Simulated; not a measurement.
# Preparing Li9S3N (Pm-3m) as a host crystal, part 2 of 2

Before any defect goes in: Li9S3N (Pm-3m) at rest, and how it screens a charge.

Plane-wave PAW DFT, PBEsol; relaxation of the host's cell and atoms (the session's first sound run).

So far, mean electronic dielectric tensor: step 3 (dielectric tensors of the host) 4.54.

## Step 4: Defect free supercell on its symmetric sites

This cell, the one that will hold the defects, is built from the relaxed host. It is run at the k-points of the defect runs; forces that show here come from the change of settings, chiefly the coarser sampling.

This step: plane-wave PAW DFT, PBEsol; single point of the defect-free supercell.

System of this step: Li9S3N. It takes space group Pm-3m (No. 221, cubic). The conventional cell has a = 5.455 Å, b = 5.455 Å, c = 5.455 Å, α = 90.00°, β = 90.00°, γ = 90.00°. Nearest to Li lie 1 N at 2.05 Å and 3 Li at 2.37 Å and 3 S at 2.48 Å. Li has 8 Li at 2.67 Å and 6 S at 2.73 Å nearest. Nearest to S lie 10 Li at 2.48 to 2.73 Å. N has 8 Li at 2.05 Å nearest. Farther neighbours and most contacts between anions are not listed.

The input, pristine.point/input.yaml:

```yaml
crystal:
  lattice:
    - [0.0, 5.4547280184, 5.4547280184]
    - [5.4547280184, 0.0, 5.4547280184]
    - [5.4547280184, 5.4547280184, 0.0]
  atoms:
    - { symbol: Li, position: [0.1084813683, 0.674555895, 0.1084813683] }
    - { symbol: Li, position: [0.6084813683, 0.174555895, 0.6084813683] }
    - { symbol: Li, position: [0.1084813683, 0.1084813683, 0.1084813683] }
    - { symbol: Li, position: [0.6084813683, 0.6084813683, 0.6084813683] }
    - { symbol: Li, position: [0.3915186317, 0.3915186317, 0.3915186317] }
    - { symbol: Li, position: [0.8915186317, 0.8915186317, 0.8915186317] }
    - { symbol: Li, position: [0.3915186317, 0.825444105, 0.3915186317] }
    - { symbol: Li, position: [0.8915186317, 0.325444105, 0.8915186317] }
    - { symbol: Li, position: [0.325444105, 0.8915186317, 0.8915186317] }
    - { symbol: Li, position: [0.825444105, 0.3915186317, 0.3915186317] }
    - { symbol: Li, position: [0.1084813683, 0.1084813683, 0.674555895] }
    - { symbol: Li, position: [0.6084813683, 0.6084813683, 0.174555895] }
    - { symbol: Li, position: [0.25, 0.25, 0.25] }
    - { symbol: Li, position: [0.75, 0.75, 0.75] }
    - { symbol: Li, position: [0.174555895, 0.6084813683, 0.6084813683] }
    - { symbol: Li, position: [0.674555895, 0.1084813683, 0.1084813683] }
    - { symbol: Li, position: [0.3915186317, 0.3915186317, 0.825444105] }
    - { symbol: Li, position: [0.8915186317, 0.8915186317, 0.325444105] }
    - { symbol: S, position: [0.0, 0.0, 0.5] }
    - { symbol: S, position: [0.5, 0.5, 0.0] }
    - { symbol: S, position: [0.0, 0.5, 0.5] }
    - { symbol: S, position: [0.5, 0.0, 0.0] }
    - { symbol: S, position: [0.0, 0.5, 0.0] }
    - { symbol: S, position: [0.5, 0.0, 0.5] }
    - { symbol: "N", position: [0.0, 0.0, 0.0] }
    - { symbol: "N", position: [0.5, 0.5, 0.5] }
basis:
  ecutwfc: 420
  xc_grid: 2
hamiltonian:
  xc: pbesol
kpoints:
  mp_grid: { grid: [1, 1, 1] }
scf:
  occupations: { method: fermi_dirac, width: 0.01 }
  max_iter: 80
output:
  forces: true
```

On the command line:

```sh
$ dft run input.yaml --threads 8 --pin off --max-ram 14131MiB --backend cpu --events-out ev --progress --plain --runs-dir out
```

Numbers of over 12 decimals in the logs are rounded to 6 here.

What it wrote:

```text
[...]
Crystal: 26 atoms, lattice volume = 324.601 Å³
Basis set: ecut = 420 eV, 6375 PW (Γ), exchange–correlation on 108×108×108 points (8 copies of the dense FFT grid, shifted against one another)
Bands: 76, of which v1, the nominal top of the filled ones, is band 50 counted from 1 (49 counted from 0)
Symmetry: 96 space group operations
[...]
k-points: 1
[...]
SCF iter   1: F=—  HF=-9742.068715 eV  |F-HF|=—  |Δ(HF+E_count)|=         —  Δρ=8.69e-3  dr2=4.49e-1  ethr=1.77e-3  ⟨swp⟩=8.0  Hψ=384  notcnv=0  defer=9
[...]
SCF iter   7: F=-9741.936044 eV  HF=-9741.936044 eV  |F-HF|=1.59e-8  |Δ(HF+E_count)|=   3.38e-6  Δρ=3.93e-6  dr2=8.52e-8  ethr=3.25e-10  ⟨swp⟩=4.0  Hψ=186  notcnv=0
SCF 1 converged in 7 iterations: F = -9741.936044 eV  dr2 = 8.52e-8
[...]
SCF converged after 7 iterations
Free energy (F): -9741.936044 eV
[...]
Internal energy: -9741.936044 eV  (E = F + TS)
E sigma→0 (E₀):  -9741.936044 eV
Fermi energy:    5.135627 eV
[...]
--- Forces (eV/Å), atoms counted from 1 ---
  atom   1  Li     0.05714379    -0.05714379     0.05714379
  atom   2  Li     0.05714379    -0.05714379     0.05714379
  atom   3  Li    -0.05714379    -0.05714379    -0.05714379
  atom   4  Li    -0.05714379    -0.05714379    -0.05714379
  atom   5  Li     0.05714379     0.05714379     0.05714379
  atom   6  Li     0.05714379     0.05714379     0.05714379
  atom   7  Li    -0.05714379     0.05714379    -0.05714379
  atom   8  Li    -0.05714379     0.05714379    -0.05714379
  atom   9  Li     0.05714379    -0.05714379    -0.05714379
  atom  10  Li     0.05714379    -0.05714379    -0.05714379
  atom  11  Li     0.05714379     0.05714379    -0.05714379
  atom  12  Li     0.05714379     0.05714379    -0.05714379
  atom  13  Li     0.00000000     0.00000000     0.00000000
  atom  14  Li     0.00000000     0.00000000     0.00000000
  atom  15  Li    -0.05714379     0.05714379     0.05714379
  atom  16  Li    -0.05714379     0.05714379     0.05714379
  atom  17  Li    -0.05714379    -0.05714379     0.05714379
  atom  18  Li    -0.05714379    -0.05714379     0.05714379
  atom  19  S      0.00000000     0.00000000     0.00000000
  atom  20  S      0.00000000     0.00000000     0.00000000
  atom  21  S      0.00000000     0.00000000     0.00000000
  atom  22  S      0.00000000     0.00000000     0.00000000
  atom  23  S      0.00000000    -0.00000000    -0.00000000
  atom  24  S      0.00000000    -0.00000000     0.00000000
  atom  25  N     -0.00000000     0.00000000    -0.00000000
  atom  26  N     -0.00000000     0.00000000     0.00000000
  max |Σ_I F_I| component: 7.63e-17 eV/Å
```

It took 1.1 s on 8 threads of Arm Neoverse V1, shared host; peak memory 0.43 GiB; 3.4 s of CPU time.

Force (size) by element, in eV/Å:

| element | atoms | mean | spread (r.m.s.) | least | largest |
| --- | --- | --- | --- | --- | --- |
| Li | 18 | 0.0880 | 0.0311 | 0.0000 | 0.0990 |
| S | 6 | 0.0000 | 0.0000 | 0.0000 | 0.0000 |
| N | 2 | 0.0000 | 0.0000 | 0.0000 | 0.0000 |

The atoms with the largest values:

| atom | x, y, z (Å) | force (eV/Å) |
| --- | --- | --- |
| Li2 | 4.27, 6.64, 4.27 | 0.0571, -0.0571, 0.0571 |
| Li15 | 6.64, 4.27, 4.27 | -0.0571, 0.0571, 0.0571 |
| Li16 | 1.18, 4.27, 4.27 | -0.0571, 0.0571, 0.0571 |
| Li9 | 9.73, 6.64, 6.64 | 0.0571, -0.0571, -0.0571 |
| Li10 | 4.27, 6.64, 6.64 | 0.0571, -0.0571, -0.0571 |
| Li1 | 4.27, 1.18, 4.27 | 0.0571, -0.0571, 0.0571 |
| Li3 | 1.18, 1.18, 1.18 | -0.0571, -0.0571, -0.0571 |
| Li4 | 6.64, 6.64, 6.64 | -0.0571, -0.0571, -0.0571 |

## Step 5: Defect free supercell relaxed from displaced atoms

This step: plane-wave PAW DFT, PBEsol; relaxation of the defect-free supercell from random displacements, a test of the host's stability.

pristine.rattled/input.yaml, as its differences from pristine.point/input.yaml of step 4:

```diff
@@ -44 +44,5 @@
   forces: true
+relax:
+  f_tol: 0.01
+  max_steps: 120
+  random_displacement: { amplitude: 0.08, seed: 3618 }
```

What it wrote:

```text
[...]
Crystal: 26 atoms, lattice volume = 324.601 Å³
Basis set: ecut = 420 eV, 6375 PW (Γ), exchange–correlation on 108×108×108 points (8 copies of the dense FFT grid, shifted against one another)
Bands: 76, of which v1, the nominal top of the filled ones, is band 50 counted from 1 (49 counted from 0)
Symmetry: 1 space group operations
k-points: 1
[...]
SCF iter   1: F=—  HF=-9741.732788 eV  |F-HF|=—  |Δ(HF+E_count)|=         —  Δρ=8.55e-3  dr2=4.38e-1  ethr=1.77e-3  ⟨swp⟩=7.0  Hψ=359  notcnv=0  defer=15
[...]
SCF iter   8: F=-9741.602477 eV  HF=-9741.602477 eV  |F-HF|=5.34e-8  |Δ(HF+E_count)|=   1.60e-6  Δρ=5.10e-6  dr2=1.39e-7  ethr=2.50e-9  ⟨swp⟩=4.0  Hψ=180  notcnv=0
SCF 1 converged in 8 iterations: F = -9741.602477 eV  dr2 = 1.39e-7
[...]
relax step   1: F+E_penalty+E_count = -9741.60247673 eV  Δ(F+E_penalty+E_count) = +0.000e0 eV  max|allowed force component| = 5.675e-1 eV/Å  Δτ_max = 0.0000 Å  (8 SCF iters, dr2 threshold 2.50e-6 eV, accepted)
[...]
relax step   2: F+E_penalty+E_count = -9741.87393810 eV  Δ(F+E_penalty+E_count) = -2.715e-1 eV  max|allowed force component| = 2.661e-1 eV/Å  Δτ_max = 0.1265 Å  (5 SCF iters, dr2 threshold 2.01e-5 eV, accepted)
relax step   3: F+E_penalty+E_count = -9741.98808212 eV  Δ(F+E_penalty+E_count) = -1.141e-1 eV  max|allowed force component| = 1.897e-1 eV/Å  Δτ_max = 0.2000 Å  (6 SCF iters, dr2 threshold 4.43e-6 eV, accepted)
relax step   4: F+E_penalty+E_count = -9742.04826502 eV  Δ(F+E_penalty+E_count) = -6.018e-2 eV  max|allowed force component| = 2.805e-1 eV/Å  Δτ_max = 0.1790 Å  (6 SCF iters, dr2 threshold 7.92e-6 eV, accepted)
relax step   5: F+E_penalty+E_count = -9742.07744112 eV  Δ(F+E_penalty+E_count) = -2.918e-2 eV  max|allowed force component| = 4.292e-1 eV/Å  Δτ_max = 0.1785 Å  (5 SCF iters, dr2 threshold 4.00e-5 eV, accepted)
relax step   6: F+E_penalty+E_count = -9742.14319366 eV  Δ(F+E_penalty+E_count) = -6.575e-2 eV  max|allowed force component| = 3.082e-2 eV/Å  Δτ_max = 0.1109 Å  (5 SCF iters, dr2 threshold 1.00e-4 eV, accepted)
relax step   7: F+E_penalty+E_count = -9742.14319794 eV  Δ(F+E_penalty+E_count) = -4.283e-6 eV  max|allowed force component| = 3.040e-2 eV/Å  Δτ_max = 0.0000 Å  (4 SCF iters, accepted)
relax step   8: F+E_penalty+E_count = -9742.14644397 eV  Δ(F+E_penalty+E_count) = -3.246e-3 eV  max|allowed force component| = 1.059e-2 eV/Å  Δτ_max = 0.0694 Å  (7 SCF iters, accepted)
SCF iter   1: F=—  HF=-9742.146927 eV  |F-HF|=—  |Δ(HF+E_count)|=         —  Δρ=5.01e-4  dr2=1.15e-3  ethr=1.33e-5  ⟨swp⟩=4.0  Hψ=141  notcnv=0  defer=19
[...]
SCF iter   6: F=-9742.146719 eV  HF=-9742.146719 eV  |F-HF|=1.75e-9  |Δ(HF+E_count)|=   9.47e-8  Δρ=1.15e-6  dr2=4.89e-9  ethr=1.00e-10  ⟨swp⟩=3.0  Hψ=180  notcnv=0
SCF 9 converged in 6 iterations: F = -9742.146719 eV  dr2 = 4.89e-9
relax step   9: F+E_penalty+E_count = -9742.14671903 eV  Δ(F+E_penalty+E_count) = -2.751e-4 eV  max|allowed force component| = 1.541e-3 eV/Å  Δτ_max = 0.0169 Å  (6 SCF iters, accepted)
SCF converged after 6 iterations
Free energy (F): -9742.146719 eV
[...]
Internal energy: -9742.146719 eV  (E = F + TS)
E sigma→0 (E₀):  -9742.146719 eV
Fermi energy:    5.031047 eV
[...]
--- Forces (eV/Å), atoms counted from 1 ---
  atom   1  Li     0.00053267    -0.00010229    -0.00001945
  atom   2  Li    -0.00005902    -0.00086907     0.00066631
  atom   3  Li    -0.00059794     0.00009188    -0.00001524
  atom   4  Li     0.00022548     0.00033373    -0.00020638
  atom   5  Li     0.00046403     0.00004920    -0.00002602
  atom   6  Li    -0.00007000     0.00088626     0.00073179
  atom   7  Li    -0.00047740    -0.00010625    -0.00001772
  atom   8  Li     0.00029546    -0.00042823    -0.00024006
  atom   9  Li    -0.00025314     0.00013103    -0.00064399
  atom  10  Li     0.00030880    -0.00030486     0.00017093
  atom  11  Li     0.00025631     0.00032537     0.00022528
  atom  12  Li    -0.00022609    -0.00012304    -0.00060197
  atom  13  Li    -0.00017542     0.00003535    -0.00068673
  atom  14  Li     0.00154090    -0.00008086    -0.00000012
  atom  15  Li     0.00002377    -0.00028223     0.00033103
  atom  16  Li    -0.00044352     0.00020588    -0.00021644
  atom  17  Li    -0.00050324    -0.00016470    -0.00017596
  atom  18  Li     0.00004251     0.00027234     0.00037838
  atom  19  S      0.00011154    -0.00001022     0.00087387
  atom  20  S     -0.00064180    -0.00000168    -0.00046718
  atom  21  S      0.00073013     0.00003077    -0.00056709
  atom  22  S     -0.00096151     0.00000164     0.00008856
  atom  23  S     -0.00009863    -0.00020859    -0.00003782
  atom  24  S     -0.00006027     0.00027750    -0.00005288
  atom  25  N     -0.00003448     0.00052942     0.00031937
  atom  26  N      0.00007430    -0.00048870     0.00019410
  max |Σ_I F_I| component: 4.57e-6 eV/Å
--- Relaxed structure (9 steps of the walk, 9 accepted, 0 SCFs on fresh bases) ---
  F+E_penalty+E_count = -9742.14671903 eV   max|allowed force component| = 1.541e-3 eV/Å
  atoms:
    - { symbol: Li, position: [0.098709, 0.669780, 0.100654] }
    - { symbol: Li, position: [0.612751, 0.186782, 0.615845] }
    - { symbol: Li, position: [0.095011, 0.125864, 0.098067] }
    - { symbol: Li, position: [0.622876, 0.582621, 0.624923] }
    - { symbol: Li, position: [0.400147, 0.368312, 0.402142] }
    - { symbol: Li, position: [0.884941, 0.914543, 0.888113] }
    - { symbol: Li, position: [0.402802, 0.818118, 0.405773] }
    - { symbol: Li, position: [0.875931, 0.329597, 0.877924] }
    - { symbol: Li, position: [0.326339, 0.871355, 0.918823] }
    - { symbol: Li, position: [0.820993, 0.405095, 0.367357] }
    - { symbol: Li, position: [0.133438, 0.092604, 0.679825] }
    - { symbol: Li, position: [0.581985, 0.615674, 0.174471] }
    - { symbol: Li, position: [0.249453, 0.246017, 0.251365] }
    - { symbol: Li, position: [0.749547, 0.803377, 0.751271] }
    - { symbol: Li, position: [0.172085, 0.615144, 0.584433] }
    - { symbol: Li, position: [0.677389, 0.093144, 0.135989] }
    - { symbol: Li, position: [0.364821, 0.405681, 0.823426] }
    - { symbol: Li, position: [0.916368, 0.870817, 0.328741] }
    - { symbol: S, position: [0.011964, 0.012772, 0.488856] }
    - { symbol: S, position: [0.474010, 0.466803, 0.026807] }
    - { symbol: S, position: [0.024859, 0.466272, 0.475959] }
    - { symbol: S, position: [0.485695, 0.013435, 0.015119] }
    - { symbol: S, position: [-0.042468, 0.538152, -0.039997] }
    - { symbol: S, position: [0.540810, -0.045131, 0.543288] }
    - { symbol: N, position: [0.002464, -0.007763, 0.005010] }
    - { symbol: N, position: [0.495818, 0.498894, 0.498342] }
```

The job ended after 4.4 s (8 threads; peak memory 0.43 GiB).

The steps of the relaxation:

| step | energy less that of the first step (eV) | largest force component (eV/Å) |
| --- | --- | --- |
| 1 | 0.0000 | 0.5675 |
| 2 | -0.2715 | 0.2661 |
| 3 | -0.3856 | 0.1897 |
| 4 | -0.4458 | 0.2805 |
| 5 | -0.4750 | 0.4292 |
| 6 | -0.5407 | 0.0308 |
| 7 | -0.5407 | 0.0304 |
| 8 | -0.5440 | 0.0106 |
| 9 | -0.5442 | 0.0015 |

The atoms that moved most (Å, from the sites as typed, ahead of the random displacement, the mean shift of all atoms taken out):

| atom | dx | dy | dz | length |
| --- | --- | --- | --- | --- |
| S23 | -0.010 | -0.454 | -0.010 | 0.455 |
| S24 | -0.010 | 0.454 | -0.010 | 0.454 |
| Li14 | 0.298 | 0.000 | 0.302 | 0.424 |
| S21 | -0.315 | 0.000 | -0.035 | 0.317 |
| S20 | -0.035 | 0.000 | -0.310 | 0.312 |
| Li17 | 0.066 | -0.161 | -0.055 | 0.183 |
| Li16 | 0.066 | 0.161 | -0.055 | 0.183 |
| Li10 | -0.058 | -0.161 | 0.063 | 0.182 |

Final coordinates:

```xyz
26
Lattice="0.0000 5.4547 5.4547 5.4547 0.0000 5.4547 5.4547 5.4547 0.0000" Properties=species:S:1:pos:R:3 pbc="T T T"
Li    4.2025    1.0875    4.1919
Li    4.3781    6.7017    4.3612
Li    1.2215    1.0532    1.2048
Li    6.5868    6.8064    6.5757
Li    4.2026    4.3763    4.1917
Li    9.8330    9.6715    9.8157
Li    6.6760    4.4106    6.6598
Li    6.5867    9.5668    6.5758
Li    9.7649    6.7920    6.5331
Li    4.2135    6.4821    6.6880
Li    4.2134    4.4361    1.2330
Li    4.3100    4.1263    6.5329
Li    2.7131    2.7318    2.7027
Li    8.4802    8.1866    8.4708
Li    6.5434    4.1266    4.2941
Li    1.2499    4.4368    4.2030
Li    6.7044    6.4816    4.2029
Li    6.5433    6.7917    9.7486
S     2.7362    2.7318    0.1349
S     2.6925    2.7318    5.1319
S     5.1396    2.7318    2.6790
S     0.1558    2.7318    2.7226
S     2.7173   -0.4498    2.7038
S     2.7173    5.9135    2.7038
N    -0.0150    0.0408   -0.0289
N     5.4396    5.4229    5.4259
```

The relaxation ends 21 meV an atom lower than the displaced start, with a largest force component of 0.0015 eV/Å.

## Step 6: Results

```
primitive cell vectors, lengths                        : 5.455, 5.455, 5.455 Å
electronic dielectric constant                         : 4.54
static dielectric constant                             : 11.18
gap on the k-mesh of the response run (PBEsol)         : 2.37 eV
symmetric supercell less the displaced and relaxed one : 0.211 eV
```

**Reading.** Step 5: The energy fell by 0.544 eV from the randomly displaced start; against the sites as typed, S23 ends farthest off, by 0.45 Å, once the mean shift is taken out. The displaced cell ends lower than the symmetric single point and loses symmetry (within 0.06 Å), from a true instability or from the coarse k-points. At these k-points the unrelaxed cell is no safe reference for defect energies. The k-mesh can miss the band edges, so this gap is an upper bound at this level. All at zero temperature.

[Logs are printed without paths, hosts, clocks, repeated set-up lines and the standing remarks that a program may print on its own settings, such as how far it seeks lower states.]

[Hosts, paths, dates, database ids (printed as entryN), source tags and the programs' standing remarks are cut or masked in the printed files.]

[Runs of the host that timed out are not shown.]

[For some hosts the program warned that the k-mesh of the response run may be too coarse for force constants and the static dielectric constant; such warnings are not always shown.]
